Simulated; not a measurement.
## Polarisability and absorbance of two-dimensional MgI2 (model structure)

Aim: how much light one layer of MgI2 (model structure) absorbs, and at which energies. The structure is a model built here, which may or may not match a known phase.

Program: an electronic-structure code. Level of theory: DFT, PBE, plane-wave PAW, default files, scalar-relativistic, independent-particle optical response without local fields. Results are calculated unless marked as measured.

This is a report of a sequence of runs, with most program output left out.

## 1. Starting point

The cell holds 3 atoms: 2 I and 1 Mg. Cell: a = 4.323 Å, b = 4.323 Å, c = 30.600 Å, α = 90.0°, β = 90.0°, γ = 60.0°. All Cd replaced by Mg in a single layer of CdI2. Vacuum lies along c. The height across the vacuum is the one that the program set for its solve, not the one typed.

## 2. Relaxation

Spectra hang on bond lengths, so the cell is first brought to its minimum.

This step: DFT, PBE, plane-wave PAW, default files, scalar-relativistic, relaxation.

Contents of input.yaml:

```yaml
crystal:
  lattice:
    - [4.32305862, 0.0, 0.0]
    - [2.16152931, 3.74387859, 0.0]
    - [0.0, 0.0, 19.42214369]
  atoms:
    - { symbol: I, position: [0.66666667, 0.66666667, 0.41246465] }
    - { symbol: I, position: [0.33333333, 0.33333333, 0.58753535] }
    - { symbol: Mg, position: [0.0, 0.0, 0.49998571] }
  periodic: [true, true, false]
kpoints:
  mp_grid: { grid: [7, 7, 1] }
scf:
  occupations: { method: fermi_dirac, width: 0.05 }
hamiltonian:
  xc: pbe
  pseudopotentials: { kind: paw }
output:
  forces: true
  stress: true
relax:
  f_tol: 0.02
  max_steps: 50
  cell: {}
```

On the command line:

```sh
dft run input.yaml --threads 4 --pin off --max-ram 8192MiB --backend cpu --events-out ev --progress --plain --runs-dir out
```

It took 3.4 s on 4 threads of AMD EPYC 9R45, shared host; peak memory 0.83 GiB.

With the open boundary the program solves in a cell lengthened to 30.6 Å along the normal; volumes below are of that cell.

Relaxation path:

```csv
step,energy less that of the first step (eV),largest force component (eV/Å),volume (Å³)
1,0.0000,0.2832,495.27
2,-0.0292,0.1019,487.85
3,-0.0403,0.0330,479.83
4,-0.0454,0.0020,467.66
5*,-0.0449,0.0019,467.66
```

Relaxation steps marked * repeat the geometry before them on a plane-wave basis chosen anew for their cell, so energy and pressure can jump there.

Forces are held to the 12 operations that the run works with; a distortion that breaks them can't arise in this run.

```csv
cell as run,before,after,change
a (Å),4.323,4.201,-2.8 %
b (Å),4.323,4.201,-2.8 %
```

The atoms that moved most (Å, along periodic axes as changes of fractional coordinates times the final cell, across vacuum about the mean position):

```csv
atom,dx,dy,dz,length
I1,0.000,0.000,0.025,0.025
I2,0.000,0.000,-0.025,0.025
```

The relaxed structure:

```cif
data_structure
_symmetry_space_group_name_H-M 'P 1'
_symmetry_Int_Tables_number 1
_cell_length_a 4.2008
_cell_length_b 4.2008
_cell_length_c 30.6005
_cell_angle_alpha 90.000
_cell_angle_beta 90.000
_cell_angle_gamma 60.000
_cell_volume 467.66
loop_
_atom_site_label
_atom_site_type_symbol
_atom_site_fract_x
_atom_site_fract_y
_atom_site_fract_z
_atom_site_occupancy
I1 I 0.66667 0.66667 0.26259 1
I2 I 0.33333 0.33333 0.37210 1
Mg3 Mg 0.00000 0.00000 0.31735 1
```

The relaxation ends with a largest force component of 0.0019 eV/Å.

## 3. Ground state and bands

The self-consistent density comes first; it also tells whether there is a gap, which decides the occupations and the need for a Drude term.

This step: DFT, PBE, plane-wave PAW, default files, scalar-relativistic, ground state.

The cell differs from the one that the last finished run ended in (c 30.600 → 18.350 Å).

Contents of input.yaml:

```yaml
crystal:
  lattice:
    - [4.2008339643, 0.0, 0.0]
    - [2.1004169821, 3.6380289301, 0.0]
    - [0.0, 0.0, 18.35]
  atoms:
    - { symbol: I, position: [0.6666666667, 0.6666666667, 0.4086909954] }
    - { symbol: I, position: [0.3333333333, 0.3333333333, 0.5913090046] }
    - { symbol: Mg, position: [0.0, 0.0, 0.5] }
kpoints:
  mp_grid: { grid: [7, 7, 1] }
  band_path:
    path:
      - [0.0, 0.0, 0.0]
      - [0.0, -0.5, 0.0]
      - [0.33333333, -0.33333333, 0.0]
      - [0.0, 0.0, 0.0]
    npoints: 20
scf:
  occupations: { method: fermi_dirac, width: 0.05 }
  n_extra_bands: 7
hamiltonian:
  xc: pbe
  pseudopotentials: { kind: paw }
output:
  forces: true
  stress: true
  populations: true
  write_bands: true
```

Elapsed: 1.5 s, on 4 threads; peak memory 0.69 GiB.

Numbers from this step:

| Quantity | Value |
| --- | --- |
| free energy | -16952.8154 eV |
| Fermi energy | -0.4940 eV |
| gap by band count | 3.738 eV |
| electrons | 44 |
| symmetry operations | 12 |
| gap on the k-mesh | 3.738 eV |
| gap on the path | 3.655 eV |
| least direct gap on the path | 3.995 eV |

There is a gap, 3.65 eV on the path, so no carriers' term is needed.

The electronic bands at the labelled points (eV, zero at the Fermi level; v1 is the highest filled band, c1 the lowest empty one):

```csv
point,v4,v3,v2,v1,c1,c2,c3,c4
Γ,-2.13,-2.13,-1.86,-1.86,2.13,3.05,4.21,4.28
halfway,-3.05,-2.62,-2.33,-2.04,2.62,3.67,4.33,4.81
M,-3.13,-2.98,-2.49,-2.27,1.79,3.64,3.92,4.81
halfway,-3.60,-3.24,-2.60,-2.43,2.33,4.41,4.48,4.93
K,-4.17,-3.67,-2.55,-2.55,2.58,4.65,4.65,6.09
halfway,-3.42,-2.60,-2.52,-2.22,2.88,4.19,4.29,4.85
Γ,-2.13,-2.13,-1.86,-1.86,2.13,3.05,4.21,4.28
```

## 4. Spectrum

The spectrum is a sum over vertical transitions between filled and empty bands at the fixed density, so many empty bands are needed.

This step: DFT, PBE, plane-wave PAW, default files, scalar-relativistic, independent-particle optical response without local fields.

input.yaml, the sections that differ from step 3:

```yaml
kpoints:
  mp_grid: { grid: [7, 7, 1] }
scf:
  occupations: { method: fixed }
output:
  optics:
    e_range: [0, 20]
    de: 0.05
    sigma: 0.1
    nscf_kmesh: { grid: [15, 15, 1] }
    bands: { spectra_wanted_up_to: 20 }
# crystal, hamiltonian: as in step 3
```

The job ended after 13 s (4 threads; peak memory 1.4 GiB; 48 s of CPU time).

This step gave:

- static polarisability along x: 2.118 Å
- onset (0.5 % absorbance, or the direct gap if higher): 3.995 eV
- strongest absorbance peak: 7.278 eV
- peak absorbance: 21.80 %
- least direct gap on the mesh: 3.995 eV
- bands summed: 106
- spectra valid up to: 26.77 eV
- program's estimate of the k-sum error in Im epsilon: 0.08 %
- electrons in the f-sum: 26.75

The absorbance of the free sheet, E ∥ x or y has structure finer than the step of the table below, so its rows give means over 0.5 eV, whole bins alone (the curve runs from 0 to 20 eV). Peaks (eV: height): 5.25: 16.4, 5.90: 19.3, 7.30: 21.7, 7.95: 17.7.

The absorbance of the free sheet, E ∥ x or y by photon energy; means over each step:

photon energy (eV), absorbance of the free sheet, E ∥ x or y (%) and a bar:
```
      3.5        0.0 
      4.0        1.4 ##
      4.5        3.4 ######
      5.0       12.0 ####################
      5.5       11.7 ####################
      6.0       16.3 ############################
      6.5       15.7 ###########################
      7.0       17.7 ##############################
      7.5       16.9 #############################
      8.0       15.9 ###########################
      8.5       11.5 ###################
      9.0        7.4 #############
      9.5        6.3 ###########
     10.0        6.9 ############
     10.5        6.6 ###########
     11.0        5.5 #########
     11.5        4.1 #######
     12.0        3.5 ######
     12.5        3.6 ######
     13.0        3.3 ######
     13.5        2.5 ####
     14.0        2.6 ####
     14.5        2.6 ####
     15.0        3.1 #####
     15.5        2.5 ####
     16.0        2.2 ####
     16.5        2.0 ###
     17.0        2.4 ####
     17.5        2.0 ###
     18.0        1.9 ###
     18.5        1.8 ###
     19.0        1.6 ###
     19.5        1.4 ##
```

The Im polarisability per area, E ∥ x or y has structure finer than the step of the table below, so its rows give means over 0.5 eV, whole bins alone (the curve runs from 0 to 20 eV). Peaks (eV: height): 5.25: 5.96, 5.90: 6.48, 7.25: 6.10, 7.95: 4.31.

Im polarisability per area, E ∥ x or y against photon energy; means over each step:

```csv
photon energy (eV),"Im polarisability per area, E ∥ x or y (Å)"
3.5,1.7e-5
4.0,0.543
4.5,1.21
5.0,4.33
5.5,3.87
6.0,5.20
6.5,4.55
7.0,4.88
7.5,4.38
8.0,3.75
8.5,2.43
9.0,1.41
9.5,1.11
10.0,1.17
10.5,1.06
11.0,0.829
11.5,0.590
12.0,0.470
12.5,0.470
13.0,0.418
13.5,0.305
14.0,0.295
14.5,0.295
15.0,0.333
15.5,0.265
16.0,0.223
16.5,0.199
17.0,0.225
17.5,0.185
18.0,0.172
18.5,0.158
19.0,0.137
19.5,0.117
```

Table of Re polarisability per area, E ∥ x or y by photon energy:

photon energy (eV), Re polarisability per area, E ∥ x or y (Å) and a bar from the least value:
```
      0.0       2.12 ###################
      0.5       2.13 ###################
      1.0       2.17 ###################
      1.5       2.24 ###################
      2.0       2.36 ####################
      2.5       2.53 ####################
      3.0       2.79 #####################
      3.5       3.23 #######################
      4.0       4.48 ############################
      4.5       4.61 #############################
      5.0       4.89 ##############################
      5.5       2.18 ###################
      6.0       0.93 ##############
      6.5       0.81 #############
      7.0       0.86 #############
      7.5      -2.10 #
      8.0      -2.02 ##
      8.5      -2.43 
      9.0      -2.13 #
      9.5      -1.27 #####
     10.0      -1.05 ######
     10.5      -1.12 #####
     11.0      -1.38 ####
     11.5      -1.18 #####
     12.0      -0.95 ######
     12.5      -0.81 #######
     13.0      -0.80 #######
     13.5      -0.76 #######
     14.0      -0.61 #######
     14.5      -0.55 ########
     15.0      -0.57 ########
     15.5      -0.58 ########
     16.0      -0.51 ########
     16.5      -0.47 ########
     17.0      -0.39 ########
     17.5      -0.44 ########
     18.0      -0.40 ########
     18.5      -0.41 ########
     19.0      -0.37 ########
     19.5      -0.34 #########
     20.0      -0.34 #########
```

## 5. Static response with local fields

Perturbation theory gives the static response with local fields and the functional's kernel, and it needs no empty bands.

This step: DFT, PBE, plane-wave PAW, default files, scalar-relativistic, static field response by perturbation theory with local fields.

input.yaml, the sections that differ from step 4:

```yaml
crystal:
  lattice:
    - [4.2008339643, 0.0, 0.0]
    - [2.1004169821, 3.6380289301, 0.0]
    - [0.0, 0.0, 18.35]
  atoms:
    - { symbol: I, position: [0.6666666667, 0.6666666667, 0.4086909954] }
    - { symbol: I, position: [0.3333333333, 0.3333333333, 0.5913090046] }
    - { symbol: Mg, position: [0.0, 0.0, 0.5] }
  periodic: [true, true, false]
dielectric: {}
# kpoints, scf, hamiltonian: as in step 4
# output: removed
```

Wall time 20 s (4 threads); peak memory 1.6 GiB.

Read-outs, printed or worked out from the files:

* static polarisability along x: 1.847 Å

Polarisability per area with local fields (Å):

```
1.85 0.00 0.00
0.00 1.85 0.00
0.00 0.00 0.41
```

Diagonal elements. Born, by row:

```csv
atom,Z*xx (e),Z*yy (e),Z*zz (e)
I1,-1.263,-1.263,-0.206
I2,-1.263,-1.263,-0.206
Mg3,2.525,2.525,0.413
```

The principal values of the polarisability per area with local fields are 0.41, 1.85 and 1.85 Å.

## 6. Summary of results

```
gap on the path                                                   : 3.65 eV
least direct gap on the path                                      : 3.99 eV
static polarisability along x                                     : 2.12 Å
onset (0.5 % absorbance, or the direct gap if higher)             : 3.99 eV
strongest absorbance peak                                         : 7.28 eV
peak absorbance                                                   : 21.8 %
static polarisability along x (static response with local fields) : 1.85 Å
```

In words: At this level (PBE, independent particles) the MgI2 sheet has a static in-plane polarisability of 2.12 Å (1.85 Å with local fields) and absorbs 0.0 % of green light at normal incidence. The gap is indirect (3.65 eV), so absorption without phonons can begin only at the direct gap of 3.99 eV. Lines 0.1 eV wide carry a tail of absorption under the direct gap, past the threshold already at 3.93 eV. In the base run the highest peak of the absorbance is 21.8 % of normally incident light, at 7.28 eV (E ∥ x, up to 20 eV). With local fields and the functional's kernel the static response is 1.85 against 2.12 for independent particles (-13 %). In the base spectrum excitons and phonon-assisted transitions are missing, and so are local fields; PBE gaps are as a rule too small, which pulls the onset down and the polarisability up. In the base run ε includes the program's bounded estimate of what the bands above those summed add. Spin-orbit coupling is left out although heavy atoms are present. In the base run the cell is 18.4 Å high, and the in-plane polarisability is (ε − 1) times that height over 4π; a run in another cell uses its own height.

[Logs are printed without paths, hosts, clocks, repeated set-up lines and the standing remarks that a program may print on its own settings, such as how far it seeks lower states.]

[Hosts, paths, dates, database ids (printed as entryN), source tags and the programs' standing remarks are cut or masked in the printed files.]
